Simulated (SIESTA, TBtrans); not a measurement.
# point contact of two Rh(111) tips, apexes (Rh and Rh) 2.71 Å apart as built, 3 x 3 cell (relaxed at zero bias, lead layers held): electron transport, part 2 of 2

The experiment to be met: low-temperature conductance histograms of Rh, Pd, Ir and Pt show a single peak, centred between 1.5 and 2.5 G0, taken as a one-atom contact (Quantum properties of atomic-sized conductors (review, 2002), arXiv cond-mat/0208239). A study of how the conductance of point contact of two Rh(111) tips, apexes (Rh and Rh) 2.71 Å apart as built, 3 x 3 cell (relaxed at zero bias, lead layers held) changes with the level of theory. The current runs along the third cell vector; the first and last atoms are layers of the leads.

SIESTA 5.4.2 and TBtrans 5.4.2; PBE, numerical atomic orbitals (SZP), PseudoDojo norm-conserving files converted to PSML; other levels are named step by step (the session's first sound run).

So far, conductance (G₀): step 5 (transmission at zero bias, case PBE, SZP, periodic) 1.89; step 7 (case basis SZ) 1.76. Also open channels of the lead: step 5 15.4.

## (8) Self-consistent junction, 0 V, case functional LDA

This step: LDA, numerical atomic orbitals (SZP), PseudoDojo norm-conserving files converted to PSML; periodic run of the junction (SIESTA 5.4.2).

Changed here: functional LDA. The functional moves the levels of the channel against the Fermi level. The electrode was run again at this level first.

DEV.fdf reads:

```
SystemLabel DEV
NumberOfAtoms 71
NumberOfSpecies 1
%block ChemicalSpeciesLabel
  1 45 Rh
%endblock ChemicalSpeciesLabel
LatticeConstant 1.0 Ang
%block LatticeVectors
  8.124657 0.000000 0.000000
  4.062328 7.036159 0.000000
  0.000000 0.000000 24.601390
%endblock LatticeVectors
AtomicCoordinatesFormat Ang
%block AtomicCoordinatesAndAtomicSpecies
  0.000000 0.000000 1.105626 1
  1.354109 2.345386 1.105626 1
  2.708219 4.690773 1.105626 1
  2.708219 0.000000 1.105626 1
  4.062328 2.345386 1.105626 1
  5.416438 4.690773 1.105626 1
  5.416438 0.000000 1.105626 1
  6.770547 2.345386 1.105626 1
  8.124657 4.690773 1.105626 1
  1.354109 0.781795 3.316877 1
  2.708219 3.127182 3.316877 1
  4.062328 5.472568 3.316877 1
  4.062328 0.781795 3.316877 1
  5.416438 3.127182 3.316877 1
  6.770547 5.472568 3.316877 1
  6.770547 0.781795 3.316877 1
  8.124657 3.127182 3.316877 1
  9.478766 5.472568 3.316877 1
  2.708219 1.563591 5.528129 1
  4.062328 3.908977 5.528129 1
  5.416438 6.254364 5.528129 1
  5.416438 1.563591 5.528129 1
  6.770547 3.908977 5.528129 1
  8.124657 6.254364 5.528129 1
  8.124657 1.563591 5.528129 1
  9.478766 3.908977 5.528129 1
  10.832876 6.254364 5.528129 1
  5.416492 4.622936 7.673977 1
  4.121186 2.379368 7.674192 1
  6.711826 2.379351 7.673978 1
  5.415982 3.126919 9.796205 1
  5.416027 3.126945 12.608788 1
  5.416556 4.627454 14.730978 1
  4.117524 2.377254 14.730675 1
  6.715771 2.377148 14.730977 1
  2.708219 1.563591 16.862010 1
  4.062328 3.908977 16.862010 1
  5.416438 6.254364 16.862010 1
  5.416438 1.563591 16.862010 1
  6.770547 3.908977 16.862010 1
  8.124657 6.254364 16.862010 1
  8.124657 1.563591 16.862010 1
  9.478766 3.908977 16.862010 1
  10.832876 6.254364 16.862010 1
  0.000000 0.000000 19.073261 1
  1.354109 2.345386 19.073261 1
  2.708219 4.690773 19.073261 1
  2.708219 0.000000 19.073261 1
  4.062328 2.345386 19.073261 1
  5.416438 4.690773 19.073261 1
  5.416438 0.000000 19.073261 1
  6.770547 2.345386 19.073261 1
  8.124657 4.690773 19.073261 1
  1.354109 0.781795 21.284513 1
  2.708219 3.127182 21.284513 1
  4.062328 5.472568 21.284513 1
  4.062328 0.781795 21.284513 1
  5.416438 3.127182 21.284513 1
  6.770547 5.472568 21.284513 1
  6.770547 0.781795 21.284513 1
  8.124657 3.127182 21.284513 1
  9.478766 5.472568 21.284513 1
  2.708219 1.563591 23.495764 1
  4.062328 3.908977 23.495764 1
  5.416438 6.254364 23.495764 1
  5.416438 1.563591 23.495764 1
  6.770547 3.908977 23.495764 1
  8.124657 6.254364 23.495764 1
  8.124657 1.563591 23.495764 1
  9.478766 3.908977 23.495764 1
  10.832876 6.254364 23.495764 1
%endblock AtomicCoordinatesAndAtomicSpecies
XC.Functional LDA
XC.Authors PW92
PAO.BasisSize SZP
PAO.EnergyShift 0.01 Ry
PAO.SplitNorm 0.15
Mesh.Cutoff 250 Ry
ElectronicTemperature 300 K
Spin non-polarized
MaxSCFIterations 200
SCF.MustConverge true
SCF.DM.Tolerance 0.0001
SCF.H.Tolerance 0.001 eV
SCF.Mixer.Method Pulay
SCF.Mixer.Weight 0.05
SCF.Mixer.History 10
WriteMullikenPop 1
%block kgrid.MonkhorstPack
  3 0 0 0.0
  0 3 0 0.0
  0 0 1 0.0
%endblock kgrid.MonkhorstPack
%block TS.Elecs
  Left
  Right
%endblock TS.Elecs
%block TS.Elec.Left
  HS ELEC.TSHS
  chemical-potential Left
  semi-inf-direction -A3
  electrode-position 1
  bulk false
  Eta 0.0001 eV
  Out-of-core true
  tbt.Out-of-core false
%endblock TS.Elec.Left
%block TS.Elec.Right
  HS ELEC.TSHS
  chemical-potential Right
  semi-inf-direction +A3
  electrode-position end -1
  bulk false
  Eta 0.0001 eV
  Out-of-core true
  tbt.Out-of-core false
%endblock TS.Elec.Right
%block TS.ChemPots
  Left
  Right
%endblock TS.ChemPots
%block TS.ChemPot.Left
  mu V/2
  contour.eq
    begin
      C-Left
      T-Left
    end
%endblock TS.ChemPot.Left
%block TS.Contour.C-Left
  part circle
  from -100.0 eV + V/2 to -10 kT + V/2
  points 40
  method g-legendre
%endblock TS.Contour.C-Left
%block TS.Contour.T-Left
  part tail
  from prev to inf
  points 10
  method g-fermi
%endblock TS.Contour.T-Left
%block TS.ChemPot.Right
  mu -V/2
  contour.eq
    begin
      C-Right
      T-Right
    end
%endblock TS.ChemPot.Right
%block TS.Contour.C-Right
  part circle
  from -100.0 eV - V/2 to -10 kT - V/2
  points 40
  method g-legendre
%endblock TS.Contour.C-Right
%block TS.Contour.T-Right
  part tail
  from prev to inf
  points 10
  method g-fermi
%endblock TS.Contour.T-Right
TS.Elecs.Neglect.Principal true
TS.Contours.Eq.Pole 2.5 eV
%block TS.Contours.nEq
  neq
%endblock TS.Contours.nEq
%block TS.Contour.nEq.neq
  part line
  from -|V|/2 - 5 kT to |V|/2 + 5 kT
  delta 0.02 eV
  method mid-rule
%endblock TS.Contour.nEq.neq
SaveElectrostaticPotential true
DM.UseSaveDM true
SolutionMethod diagon
TS.HS.Save true
```

On the command line:

```
$ OMP_NUM_THREADS=1 mpirun -n 8 siesta DEV.fdf > lda.scf0.out
```

Run time: 2.1 min. Hardware: 8 MPI ranks of Arm Neoverse V2, shared host; peak memory 2 GiB.

The largest force on an atom between the electrode layers is 0.94 eV/Å; atoms there that the relaxation held count too.

## (9) T(E) at 0 V, case functional LDA

This step: LDA, numerical atomic orbitals (SZP), PseudoDojo norm-conserving files converted to PSML; Hamiltonian of the periodic cell between leads' self-energies (TBtrans 5.4.2).

TBT.fdf reads:

```
TS.Voltage 0 eV
TBT.HS DEV.TSHS
%block TBT.k
  4 0 0 0.0
  0 4 0 0.0
  0 0 1 0.0
%endblock TBT.k
%block TBT.Contour.line
  from -0.62 eV to 0.62 eV
  delta 0.04 eV
  method mid-rule
%endblock TBT.Contour.line
TBT.T.Bulk true
TBT.DOS.Gf true
TBT.T.Eig 5
TBT.Elecs.Eta 0.0001 eV
%include DEV.fdf
```

On the command line:

```
$ OMP_NUM_THREADS=1 mpirun -n 8 tbtrans TBT.fdf > lda.tbt0.out
```

Run time: 2.6 min. Hardware: 8 MPI ranks; peak memory 0.85 GiB.

One spin. The transmission by energy, zero at the Fermi level:

energy (eV), transmission and a bar from the least value:
```
   -0.600       1.50 ##
   -0.560       1.80 ########
   -0.520       2.19 ################
   -0.480       2.71 ##########################
   -0.440       2.90 ##############################
   -0.400       2.89 ##############################
   -0.360       2.85 #############################
   -0.320       2.73 ###########################
   -0.280       2.81 ############################
   -0.240       2.76 ###########################
   -0.200       2.45 #####################
   -0.160       2.10 ##############
   -0.120       1.97 ###########
   -0.080       1.80 ########
   -0.040       1.85 #########
    0.000       1.83 #########
    0.040       1.87 #########
    0.080       2.09 ##############
    0.120       2.34 ###################
    0.160       2.36 ###################
    0.200       2.33 ###################
    0.240       2.60 ########################
    0.280       2.49 ######################
    0.320       2.25 #################
    0.360       2.34 ###################
    0.400       2.24 #################
    0.440       2.06 #############
    0.480       2.28 ##################
    0.520       2.43 #####################
    0.560       1.85 #########
    0.600       1.40
```

The conductance is 1.88 G0, 0.92 % under that of the case PBE, SZP, periodic. The largest eigenchannels at the Fermi level pass 0.87, 0.54, 0.38 and 0.029 (means over the transverse mesh).

## (10) The ladder of levels

This step: transmission of one junction over levels of basis, functional and code, with cost (SIESTA post-processed).

The levels are set side by side. They share one geometry, unless a row names other leads, so they differ by the settings that each row names.

Times from shared hosts. Ladder, by row:

```csv
level,program,"T at E_F, sum over listed spins",conductance (G0),r.m.s. of T(E) from the first row,"core-minutes, all zero-bias steps"
"PBE, SZP, periodic",TBtrans,1.833,1.893,0,42.46
basis SZ,TBtrans,1.728,1.763,0.3167,21.33
functional LDA,TBtrans,1.828,1.875,0.07161,41.4
```

1e-10 stands for smaller values and for energies where a level's lead has no channel. Transmission against energy, zero at the Fermi level:

```csv
energy (eV),"PBE, SZP, periodic",basis SZ,functional LDA
-0.600,1.50,1.78,1.50
-0.560,1.84,1.94,1.80
-0.480,2.84,2.71,2.71
-0.440,2.97,2.92,2.90
-0.360,2.92,2.85,2.85
-0.320,2.72,2.87,2.73
-0.240,2.60,2.35,2.76
-0.200,2.28,2.03,2.45
-0.160,2.00,1.78,2.10
-0.080,1.84,1.57,1.80
-0.040,1.88,1.56,1.85
0.000,1.83,1.73,1.83
0.040,1.89,1.92,1.87
0.080,2.12,2.19,2.09
0.160,2.36,2.06,2.36
0.200,2.32,2.60,2.33
0.240,2.58,2.63,2.60
0.320,2.34,2.49,2.25
0.360,2.36,2.57,2.34
0.440,2.02,2.38,2.06
0.480,2.19,1.71,2.28
0.520,2.53,1.45,2.43
0.560,1.94,1.28,1.85
0.600,1.46,1.14,1.40
```

## (11) What came out

```json
{
  "conductance, PBE, SZP, periodic": "1.89 G₀",
  "conductance, basis SZ": "1.76 G₀",
  "conductance, functional LDA": "1.88 G₀",
  "largest force component left on a free atom in the relaxation shown, at its settings": "0.0393 eV/Å"
}
```

What this shows: The conductance is 1.89 G0 by PBE, SZP, periodic and spans 1.76 (basis SZ) to 1.89 G0 (PBE, SZP, periodic) over the 3 levels of the ladder counted here; side tests aren't counted. So the choice hardly matters here. Against the experiment, the case PBE, SZP, periodic gives 1.89 G0, which agrees; 3 of the 3 cases fall between 1.5 and 2.5 G0. A histogram averages over many geometries, of which this is one. Among rungs that give a conductance the cost spans 21 to 42 core-minutes on shared hosts, where costs within about 30 % count as alike and the number of cycles enters too; among the ladder's rungs the cheapest within 10 % of the conductance by PBE, SZP, periodic is basis SZ, a match at the Fermi level that need not hold over the whole curve. The lower face lies in the electrode layer itself, so the junction's own Hamiltonian is kept there and the leads enter by their self-energies alone. In the case basis SZ T(E) doesn't run one way near the Fermi level; it lies from 1.6 to 2.2 within 0.08 eV. The transverse mesh and the energy step were not refined, so the conductance is not shown to be converged. After the relaxation the apexes stand 2.81 Å apart. Of the session's 11 records, 2 are not shown: repeated electrode runs and relaxations, cycles of the same form as earlier ones, some side tests of settings, or summaries that rest on unsound runs.

[Logs are printed without paths, hosts, clocks, repeated set-up lines and the standing remarks that a program may print on its own settings, such as how far it seeks lower states.]

[Hosts, paths, dates, database ids (printed as entryN), source tags and the programs' standing remarks are cut or masked in the printed files.]
